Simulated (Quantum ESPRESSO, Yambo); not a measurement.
Related calculations, starting from SrTiO3 (Tausonite).

```xyz
5
Lattice="3.9053 0.0000 0.0000 0.0000 3.9053 0.0000 0.0000 0.0000 3.9053" Properties=species:S:1:pos:R:3 pbc="T T T"
Sr    1.9526    1.9526    1.9526
Ti    0.0000    0.0000    0.0000
O     1.9526    0.0000    0.0000
O     0.0000    1.9526    0.0000
O     0.0000    0.0000    1.9526
```

The cell and positions come from the Crystallography Open Database and are kept as given unless a step says otherwise.

Gaps on the mesh. One mesh (4×4×4), Godby-Needs plasmon pole, 209 bands in every cell; hydrostatic strain per length. Fractional positions are the same in all cells. Program: Yambo 5.3.0.

```
 run  strain (%)  PBE gap (eV)  G0W0 gap (eV)
-2 %          -2         2.021          3.643
-1 %          -1         1.965          3.557
+0 %           0         1.908          3.467
+2 %           2         1.790          3.275
```

Fit the last column against the strain by a parabola and predict the withheld run, +1 % (strain = 1). How good is the prediction?

A parabola y = a + b x + c x² by least squares on 4 rows; the slopes between neighbouring rows, -0.0866, -0.0896 and -0.0960 eV per %, show how far the series bends.

G0W0: 3.467 −0.0920 x −0.00193 x² eV, with an r.m.s. residual of 0.000 eV. It predicts 3.373 eV; the run gave 3.375 eV, a miss of +0.002 eV, 1 % of the range of the series. The prediction is good.

At zero strain the slopes are −58 (PBE) and −92 (G0W0) meV per %. A change of 1 % in length is 3 % in volume, so the volume deformation potential of this gap is -3.07 eV in G0W0.

Limits: not at the basis limit; no spin-orbit coupling; coarse k mesh.

Wall times in the study that this comes from, which may hold more runs than are used here (PBE, SrTiO3, 5 atoms, cutoff 76 Ry), all on 4 MPI ranks of Arm Neoverse V1, shared host:

| program | run | k-mesh | bands | runs | wall time |
| --- | --- | --- | --- | --- | --- |
| Quantum ESPRESSO's pw.x | SCF | 6×6×6 | – | 5 | 14 to 16 s each |
| Quantum ESPRESSO's pw.x | states at fixed density | 4×4×4 | 209 | 5 | 29 to 32 s each |

Each time is that of one step. Some steps read the files of earlier runs, which need not all be listed here.

[Paths, hosts, dates, memory and timing lines, banners, echoed tables and standing remarks are left out of the program output.]

[Logs are printed without paths, hosts, clocks, repeated set-up lines and the standing remarks that a program may print on its own settings, such as how far it seeks lower states.]

[Runs of the session that timed out or met a known fault of the program may be left out.]

[Hosts, paths, dates, database ids (printed as entryN), source tags and the programs' standing remarks are cut or masked in the printed files.]

[This study's Quantum ESPRESSO runs used version 7.5.]
